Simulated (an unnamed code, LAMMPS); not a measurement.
## A ladder of settings on liquid dimethylformamide at 298 K (108 atoms)

One fixed geometry of liquid dimethylformamide at 298 K (108 atoms) is solved on a ladder of settings. A setting counts as converged where the r.m.s. difference of forces stays under 1 % of the r.m.s. force.

Program: the unnamed code. Level of theory: Kohn-Sham DFT, PBE+D3(BJ), PAW (set soft_2), plane waves. Results are calculated unless marked as measured.

Report form: the programs' logs are mostly left out.

**1. The structure**

The cell holds 108 atoms: 27 C, 9 N, 9 O and 63 H. Cell: a = 10.496 Å, b = 10.496 Å, c = 10.496 Å, α = 90.0°, β = 90.0°, γ = 90.0°. 9 dimethylformamide placed at random, at 0.945 g/cm³; overlaps pushed apart, then 10 ps at 398 K with MMFF94 bonds, angles, torsions, charges and radii (Halgren, J. Comput. Chem. 17, 490 (1996)) in harmonic and 12-6 forms. Snapshot after 20 ps at 298 K and fixed volume.

Before any run, some limits are plain. The network of contacts between molecules at the start is that of the classical potential that made the cell, and needn't be the one that DFT or experiment would give. The density was typed from a rule of thumb and may lie off the real one at this temperature. The Brillouin zone is sampled at Γ only, in a cell whose shortest periodic width is 10 Å.

**2. How the cell was made**

A classical potential supplies the starting structure, since it reaches far longer times than DFT.

This step: classical MD, MMFF94 bonds, angles, torsions, charges and radii (Halgren, J. Comput. Chem. 17, 490 (1996)) in harmonic and 12-6 forms (LAMMPS 22 Jul 2025 - Update 4).

The input, in.lmp:

```
# liquid dimethylformamide
units real
atom_style full
boundary p p p
bond_style harmonic
angle_style harmonic
dihedral_style opls
improper_style harmonic
special_bonds lj 0 0 0.5 coul 0 0 0.75
read_data data.lmp
neigh_modify delay 0 every 1 check yes one 4000
comm_modify cutoff 12.0
timestep 0.5
thermo_style custom step time temp pe press density
thermo_modify norm yes
# push overlapping molecules apart
pair_style soft 2.6
pair_coeff * * 0.0
variable a equal ramp(1,60)
fix ad all adapt 1 pair soft a * * v_a
velocity all create 398 288164 mom yes dist gaussian
fix lim all nve/limit 0.03
fix lan all langevin 398 398 50 288165 zero yes
thermo 1000
run 3000 post no
unfix ad
pair_style lj/cut/coul/long 9.0
pair_modify mix arithmetic tail yes
pair_coeff 1 1 0.0678 3.3680   # C
pair_coeff 2 2 0.0721 3.3270   # N
pair_coeff 3 3 0.0678 3.4070   # C
pair_coeff 4 4 0.0763 2.9870   # O
pair_coeff 5 5 0.0216 2.5400   # H
kspace_style pppm 1.0e-4
# [... 17 lines left out ...]
compute msd all msd com yes
thermo 5000
fix md all nvt temp 298 298 100
run 20000 post no
print "== T298: mean square displacement over the hold $(c_msd[4]:%.2f) A^2"
unfix md
uncompute msd
write_dump all custom T298.dump id type xs ys zs modify sort id
```

Started as:

```sh
$ lmp -in in.lmp -log none -nocite
```

The input also reads data.lmp (atoms, bonds and types; not printed here).

**3. Plane-wave single point**

The first run fixes the reference, at a cutoff of 420 eV.

The input, input.yaml:

```yaml
crystal:
  lattice:
    - [10.49648, 0.0, 0.0]
    - [0.0, 10.49648, 0.0]
    - [0.0, 0.0, 10.49648]
  atoms:
    - { symbol: C, position: [0.23618, 0.04213, 0.26328] }
    - { symbol: "N", position: [0.27048, 0.95006, 0.16535] }
    - { symbol: C, position: [0.24748, 0.99633, 0.03694] }
    - { symbol: C, position: [0.28719, 0.82523, 0.19254] }
    - { symbol: O, position: [0.29418, 0.74419, 0.10956] }
    - { symbol: H, position: [0.27617, 0.13599, 0.26089] }
    - { symbol: H, position: [0.1336, 0.05512, 0.26916] }
    - { symbol: H, position: [0.26601, 0.00468, 0.3551] }
    - { symbol: H, position: [0.28044, 0.08789, 0.00876] }
    - { symbol: H, position: [0.28106, 0.91694, 0.97784] }
    - { symbol: H, position: [0.14177, 0.99286, 0.03644] }
    - { symbol: H, position: [0.31328, 0.80709, 0.29617] }
    - { symbol: C, position: [0.69326, 0.83628, 0.34945] }
    - { symbol: "N", position: [0.79896, 0.75083, 0.34007] }
    - { symbol: C, position: [0.90463, 0.76456, 0.43367] }
    - { symbol: C, position: [0.76665, 0.63061, 0.29066] }
    - { symbol: O, position: [0.82557, 0.53526, 0.3219] }
    - { symbol: H, position: [0.71459, 0.92111, 0.41149] }
    - { symbol: H, position: [0.65902, 0.87236, 0.25434] }
    - { symbol: H, position: [0.61147, 0.79779, 0.3957] }
    - { symbol: H, position: [0.92123, 0.86541, 0.43909] }
    - { symbol: H, position: [0.87075, 0.72195, 0.52504] }
    - { symbol: H, position: [0.98359, 0.71553, 0.38452] }
    - { symbol: H, position: [0.69363, 0.62458, 0.21669] }
    - { symbol: C, position: [0.50229, 0.56092, 0.50728] }
    - { symbol: "N", position: [0.50526, 0.43212, 0.45331] }
    - { symbol: C, position: [0.38415, 0.37101, 0.42912] }
    - { symbol: C, position: [0.61214, 0.36217, 0.46689] }
    - { symbol: O, position: [0.63173, 0.25318, 0.4296] }
    - { symbol: H, position: [0.59264, 0.61138, 0.48892] }
    - { symbol: H, position: [0.43099, 0.61326, 0.4559] }
    - { symbol: H, position: [0.47593, 0.55362, 0.60948] }
    - { symbol: H, position: [0.39767, 0.26924, 0.40257] }
    - { symbol: H, position: [0.32451, 0.37455, 0.5155] }
    - { symbol: H, position: [0.33305, 0.41933, 0.34462] }
    - { symbol: H, position: [0.69532, 0.40751, 0.50272] }
    - { symbol: C, position: [0.86036, 0.24738, 0.26145] }
    - { symbol: "N", position: [0.94258, 0.25573, 0.15027] }
    - { symbol: C, position: [0.89886, 0.18269, 0.0396] }
    - { symbol: C, position: [0.05689, 0.31445, 0.1589] }
    - { symbol: O, position: [0.13591, 0.30942, 0.0748] }
    - { symbol: H, position: [0.86294, 0.15124, 0.30376] }
    - { symbol: H, position: [0.88869, 0.30395, 0.34712] }
    - { symbol: H, position: [0.76351, 0.2729, 0.22487] }
    - { symbol: H, position: [0.79873, 0.20135, 0.02241] }
    - { symbol: H, position: [0.95736, 0.2049, 0.95368] }
    - { symbol: H, position: [0.91546, 0.08427, 0.04921] }
    - { symbol: H, position: [0.07118, 0.35426, 0.25677] }
    - { symbol: C, position: [0.03492, 0.62938, 0.12534] }
    - { symbol: "N", position: [0.92881, 0.6568, 0.05109] }
    - { symbol: C, position: [0.86273, 0.54868, 0.98856] }
    - { symbol: C, position: [0.89303, 0.77225, 0.01414] }
    - { symbol: O, position: [0.80876, 0.79834, 0.93956] }
    - { symbol: H, position: [0.01724, 0.56464, 0.20487] }
    - { symbol: H, position: [0.11395, 0.58847, 0.0671] }
    - { symbol: H, position: [0.06265, 0.71679, 0.17548] }
    - { symbol: H, position: [0.79509, 0.57456, 0.91411] }
    - { symbol: H, position: [0.92921, 0.47732, 0.95419] }
    - { symbol: H, position: [0.80424, 0.49996, 0.05973] }
    - { symbol: H, position: [0.94195, 0.84087, 0.07089] }
    - { symbol: C, position: [0.42991, 0.52018, 0.03666] }
    - { symbol: "N", position: [0.50884, 0.41019, 0.99759] }
    - { symbol: C, position: [0.5243, 0.31047, 0.09127] }
    - { symbol: C, position: [0.54515, 0.39195, 0.87688] }
    - { symbol: O, position: [0.5997, 0.29881, 0.83393] }
    - { symbol: H, position: [0.48763, 0.57422, 0.1103] }
    - { symbol: H, position: [0.38746, 0.57318, 0.95287] }
    - { symbol: H, position: [0.34842, 0.47316, 0.0885] }
    - { symbol: H, position: [0.55913, 0.36152, 0.17857] }
    - { symbol: H, position: [0.43088, 0.27505, 0.1128] }
    - { symbol: H, position: [0.59252, 0.23934, 0.0555] }
    - { symbol: H, position: [0.51951, 0.47707, 0.82082] }
    - { symbol: C, position: [0.96385, 0.41794, 0.67526] }
    - { symbol: "N", position: [0.07723, 0.4884, 0.6397] }
    - { symbol: C, position: [0.15347, 0.55196, 0.73814] }
    - { symbol: C, position: [0.09358, 0.51718, 0.5137] }
    - { symbol: O, position: [0.17321, 0.59023, 0.47535] }
    - { symbol: H, position: [0.88759, 0.47768, 0.7067] }
    [... 24 atom lines left out ...]
    - { symbol: H, position: [0.87115, 0.90715, 0.69928] }
    - { symbol: H, position: [0.96714, 0.9787, 0.81721] }
    - { symbol: H, position: [0.19419, 0.03043, 0.58122] }
    - { symbol: H, position: [0.1678, 0.97271, 0.73159] }
    - { symbol: H, position: [0.12268, 0.88163, 0.60345] }
    - { symbol: H, position: [0.85732, 0.14719, 0.55001] }
kpoints:
  mp_grid: { grid: [1, 1, 1] }
hamiltonian:
  xc: pbe
  dispersion: d3bj
scf:
  occupations: { method: fixed }
output:
  forces: true
  stress: true
  populations: intrinsic
  dos:
    method: { smearing: { sigma: 0.15 } }
    de: 0.1
    projected: { site_lists: { C: [C], H: [H], "N": ["N"], O: [O] } }
  eigenvalues: true
  write_density: true
  write_potential: true
  volumetric_format: npy
```

Started as:

```sh
$ dft run input.yaml --threads 4 --pin off --max-ram 8192MiB --backend cpu --events-out ev --progress --plain --runs-dir out
```

The job ended after 14 s (4 threads of Intel Xeon Platinum 8259CL at 2.50GHz (Skylake/Cascade Lake), shared host; peak memory 1.2 GiB; 41 s of CPU time).

The program notes that the exchange-correlation potential is rough where the density is thin.

The run gave:

```yaml
free_energy: -16347.8799 eV
free_energy_per_atom: -151.3693 eV/atom
scf_cycles: 11
pressure: 1.043 GPa
r_m_s_force_component: 0.8562 eV/Å
longest_force: 4.109 eV/Å
fermi_energy: -0.8137 eV
spacing_of_highest_filled_and_lowest_empty_level: 3.938 eV
```

The r.m.s. force component of 0.86 eV/Å and the pressure of 1.0 GPa set the scale for the differences below.

**4. Support functions medium**

With localised support functions most steps grow linearly with size, though the diagonalisation grows faster unless the density matrix is cut; this run measures error and cost at this size. Besides, the program derives a nominal cutoff of 464 eV for this run, against the reference's 420.

This step: Kohn-Sham DFT, PBE+D3(BJ), PAW (set soft_2), localised support functions (medium) (unnamed code).

input.yaml, the sections that differ from step 3:

```yaml
scf:
  occupations: { method: fixed }
  eigensolver: { kind: { support_functions: { accuracy: medium } } }
  max_iter: 150
output:
  forces: true
  stress: true
  populations: true
  dos:
    method: { smearing: { sigma: 0.1 } }
    de: 0.1
    projected: { site_lists: { C: [C], H: [H], "N": ["N"], O: [O] } }
  eigenvalues: true
# crystal, kpoints, hamiltonian: as in step 3
```

Elapsed: 1.7 min, on 4 threads; peak memory 2.3 GiB; 6.5 min of CPU time.

The program notes that the band table was not solved further than the SCF left it and it switched symmetry off.

Keys that differ from the reference: support_functions.accuracy = "medium" and scf.max_iter = 150.

Forces differ from the reference by 5.9 meV/Å r.m.s., 0.69 % of their size, within a tolerance of 1 %; the energy by -3.8 meV/atom and the pressure by -0.039 GPa. It took 1.7 min and 13 cycles; the reference's time can't be set against it, since the two runs asked for unlike analyses.

**5. Charge +1 (smearing 0.025 eV, spin polarised)**

One electron is taken out with the atoms held, which probes the frontier levels; spin is allowed. Besides, the occupations change to fermi-dirac smearing of 0.025 eV.

This step: Kohn-Sham DFT, PBE+D3(BJ), PAW (set soft_2), plane waves (unnamed code).

input.yaml, the sections that differ from step 4:

```yaml
total_charge: 1
scf:
  occupations: { method: fermi_dirac, width: 0.025 }
  lower_state_search: "off"
output:
  forces: true
  stress: true
  populations: true
  dos:
    method: { smearing: { sigma: 0.08 } }
    de: 0.1
    projected: { site_lists: { C: [C], H: [H], "N": ["N"], O: [O] } }
  eigenvalues: true
  write_density: true
  write_potential: true
  volumetric_format: npy
magnetization:
  spin_polarized: true
# crystal, kpoints, hamiltonian: as in step 4
```

The job ended after 36 s (4 threads; peak memory 1.9 GiB; 2.2 min of CPU time).

The program notes that spin was on with no starting moments.

Keys that differ from the reference: magnetization.spin_polarized = true, scf.lower_state_search = "off", scf.occupations.method = "fermi_dirac", scf.occupations.width = 0.025 and total_charge = 1.

Forces differ from the reference by 64 meV/Å r.m.s., 7.4 % of their size. It took 2.5 times the reference's time (shared host, so rough). The charged cell sits on a uniform background, and 4 levels, counted over both spins, are partly filled, with a moment of 0.97 μB; smearing, self-interaction or a start without moments can each leave the charge so.

Read from the output:

```yaml
free_energy: -16346.9063 eV
free_energy_per_atom: -151.3602 eV/atom
scf_cycles: 39
pressure: 1.194 GPa
r_m_s_force_component: 0.8419 eV/Å
longest_force: 4.131 eV/Å
fermi_energy: -1.084 eV
levels_partly_filled_by_over_2_per_cent: 4
total_moment: 0.9688 μB
absolute_moment: 1.117 μB
spilling_of_the_projection: 0.01415
```

Length of the force by element and coordination:

| element | coordination | atoms | mean length of the force (eV/Å) | spread | least | most |
| --- | --- | --- | --- | --- | --- | --- |
| C | all | 27 | 1.79 | 0.773 | 0.749 | 3.43 |
| C | 3 | 9 | 1.43 | 0.382 | 0.849 | 2.24 |
| C | 4 | 18 | 1.97 | 0.851 | 0.749 | 3.43 |
| H | all | 63 | 0.879 | 0.404 | 0.264 | 2.21 |
| N | all | 9 | 1.85 | 1.37 | 0.297 | 4.13 |
| O | all | 9 | 1.44 | 0.476 | 0.707 | 2.40 |

Löwdin charges by element and coordination (they lack the spilled electrons, 0.035 e an atom on average):

| element | coordination | atoms | mean charge (e) | spread | least | most |
| --- | --- | --- | --- | --- | --- | --- |
| C | all | 27 | -0.122 | 0.305 | -0.361 | 0.324 |
| C | 3 | 9 | 0.309 | 0.0119 | 0.282 | 0.324 |
| C | 4 | 18 | -0.338 | 0.0158 | -0.361 | -0.309 |
| H | all | 63 | 0.196 | 0.0196 | 0.140 | 0.228 |
| N | all | 9 | -0.0514 | 0.0161 | -0.0847 | -0.0331 |
| O | all | 9 | -0.420 | 0.016 | -0.450 | -0.401 |

Density of states as counts of states in windows of 1 eV (from the Fermi level), total and the larger projections:

| from (eV) | to (eV) | total up | total down | C p | H s | O p | N p |
| --- | --- | --- | --- | --- | --- | --- | --- |
| -10 | -9 | 0.0 | 0.0 | 0.0 | 0.0 | 0.0 | 0.0 |
| -9 | -8 | 9.0 | 9.0 | 5.8 | 5.2 | 0.6 | 1.1 |
| -8 | -7 | 5.6 | 5.2 | 5.2 | 2.1 | 0.7 | 2.0 |
| -7 | -6 | 13.4 | 13.0 | 12.1 | 4.7 | 2.0 | 5.8 |
| -6 | -5 | 8.1 | 8.8 | 6.0 | 2.4 | 3.1 | 3.4 |
| -5 | -4 | 21.8 | 21.2 | 20.6 | 10.9 | 7.4 | 2.2 |
| -4 | -3 | 23.0 | 23.5 | 23.4 | 11.3 | 8.8 | 1.8 |
| -3 | -2 | 0.2 | 0.2 | 0.2 | 0.1 | 0.1 | 0.0 |
| -2 | -1 | 0.1 | 0.0 | 0.0 | 0.0 | 0.0 | 0.0 |
| -1 | 0 | 17.9 | 17.5 | 1.8 | 4.5 | 18.8 | 9.4 |
| 0 | 1 | 0.0 | 0.5 | 0.0 | 0.1 | 0.2 | 0.2 |
| 1 | 3 | 0.0 | 0.0 | 0.0 | 0.0 | 0.0 | 0.0 |
| 3 | 4 | 0.1 | 0.1 | 0.1 | 0.0 | 0.0 | 0.0 |
| 4 | 5 | 8.8 | 8.5 | 7.7 | 2.2 | 3.3 | 1.8 |

The curve was stored every 0.100 eV, coarse against its broadening of 0.08 eV, so these counts are rough.

Between -21 and -10 eV lie 72 more states.

The levels nearest the highest filled one (over half full), pooled over k-points and spins:

| level less the highest filled one (eV) | occupation |
| --- | --- |
| -0.112 | 0.99 |
| -0.112 | 0.99 |
| -0.07 | 0.948 |
| -0.0559 | 0.911 |
| -0.0129 | 0.648 |
| 0 | 0.524 |
| 4.11 | 0 |
| 4.13 | 0 |
| 4.47 | 0 |
| 4.47 | 0 |
| 4.55 | 0 |
| 4.56 | 0 |

Spin density in the bc plane at fractional x = 0.502, with atoms of C and N and H and O within 0.2 Å of it.

Ten even steps from '_' (-0.60 × 1e-2 e/Å³) to '@' (9.10 × 1e-2 e/Å³), each cell a mean:
```
......______________..--::______________________________..
______________________..__________________________________
__________________________________________________________
____________________________________________________..==--
____________________________________________________..==--
________________________________________..::..____________
________________________________________--@@##..__________
________________________________________::++**==..________
________________________________..__________::::..________
______________________________......______________________
______________________......____..________________________
____________________..--**--______________________________
____________________..==@@--______..______________________
______________________..##%%::____________________________
______________________..----..____________________________
________________________....______________________________
__________________________________________________________
__________________________________________________________
__________________________________________________________
__________________________________________________________
__________________________________________________________
________________________________....______________________
________________________..________________________________
____________________..::::..__________________________..__
```
Columns run along b (10.5 Å), rows up along c (10.5 Å). Atoms in or near the plane, at fractional coordinates: C at (0.56, 0.51), N at (0.43, 0.45), N at (0.41, 0.00), H at (0.57, 0.11), H at (0.48, 0.82), N at (0.95, 0.81), C at (0.04, 0.72), O at (0.76, 0.69), H at (0.08, 0.96), H at (0.92, 0.01).

Valence density in the bc plane at fractional x = 0.502, with atoms of C and N and H and O within 0.2 Å of it. It is the smooth field of the valence electrons, not physical close to the nuclei.

Ten steps, logarithmic in the rise over the least value, from '_' (0.0 e/Å³) to '@' (6.2 e/Å³), each cell a mean:
```
**##**==::____..::==**%%%%##++--::....________....--++**##
##****==..____..::--++####++--::....______..::::::::==****
**==--::..__....--==++****++--::..______..--====----++**##
**==::....__..::--==++******++--..______..--++**++++##%%%%
##++==--::....::------==++++++--..______::--++****##%%%%%%
##****++--..............::--::..______::==**####******####
**####++--..________________________..--**%%@@%%**==--==++
******==::..________________....::....--**@@@@%%++::..::==
======--..________________..::====--::::==####**--....::--
::::....________________..::--++**++--..::----::..____....
__________________..::------++**##**==::..________________
________________..::--++******######++--..________________
____________......--++##%%%%##******++--..________________
____________....::::==##%%%%**++====--::..________________
____________......::--++**++==::::::....__________________
________________......::::::....__________________________
__________________________________________________________
____________________..____________________________________
______________....::::::..________________________________
____________..::======--::......::::..____________________
__________..::==******==::..::--++==::..__________________
__________..--++####**++==--==++**++--..____________......
::......__..--++****######**++++++==::..__________::--==--
======::....::--==++##%%%%##**++==--..__________..--****++
```
Columns run along b (10.5 Å), rows up along c (10.5 Å). Atoms in or near the plane, at fractional coordinates: C at (0.56, 0.51), N at (0.43, 0.45), N at (0.41, 0.00), H at (0.57, 0.11), H at (0.48, 0.82), N at (0.95, 0.81), C at (0.04, 0.72), O at (0.76, 0.69), H at (0.08, 0.96), H at (0.92, 0.01).

[end of part 1 of 3]

[Logs are printed without paths, hosts, clocks, repeated set-up lines and the standing remarks that a program may print on its own settings, such as how far it seeks lower states.]

[Hosts, paths, dates, database ids (printed as entryN), source tags and the programs' standing remarks are cut or masked in the printed files.]

[The MMFF94 radii named for the starting cell were scaled by 0.96; in molecules described by MMFF94, hydrogen bound to N, O or S took a small fixed 12-6 site in their place.]
